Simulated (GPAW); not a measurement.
Entries from a set of simulations; values are calculated unless marked as measured.

**CsBr (Pm-3m): one start, several treatments of the self-energy**

It takes space group Pm-3m (No. 221, cubic). Conventional cell: a = 4.286 Å, b = 4.286 Å, c = 4.286 Å, α = 90.00°, β = 90.00°, γ = 90.00°. Nearest to Cs lie 8 Br at 3.71 Å. Br has 8 Cs at 3.71 Å nearest. Farther neighbours and most contacts between anions are not listed.

| Property | Result |
| --- | --- |
| method | DFT, LDA, plane waves, PAW (and 3 further levels or steps) |
| program | GPAW 26.7.0 |
| settings of one run | cutoff 450 eV, GPAW PAW setups 1.2.1 data release, 4×4×4 k-mesh, nbands 371 |
| cost | 6 runs, 5.1 min in all on 4 MPI ranks of Intel Xeon 6975P-C (Granite Rapids), shared host (the runs of this entry) |
| notes | The database entry behind the starting cell differs from later determinations by our own check (0.1 to 0.3 % short, probably kX units). The cell and positions come from the Crystallography Open Database and are kept as given unless a step says otherwise. Limits: no spin-orbit coupling. Bands and cutoff are finite, so the gap is not at the basis limit. The miss can reach some tenths of an eV and take either sign; the mesh is an error of its own. |
| G0W0, Godby-Needs plasmon pole | 6.500 eV |
| one-shot HSE06 | 5.623 eV |
| G0W0, extrapolated in the cutoff | 6.714 eV |
| one-shot PBE0 | 6.415 eV |
| G0W0, full frequency, Hilbert transform | 6.523 eV |
| known limits | not at the basis limit; no spin-orbit coupling |

One-shot HSE06: −0.877 eV against G0W0, Godby-Needs plasmon pole. G0W0, extrapolated in the cutoff: +0.215 eV against G0W0, Godby-Needs plasmon pole, at other bands or cutoff, so not like for like.

[Runs of the session that timed out or met a known fault of the program may be left out.]

[Hosts, paths, dates, database ids (printed as entryN), source tags and the programs' standing remarks are cut or masked in the printed files.]
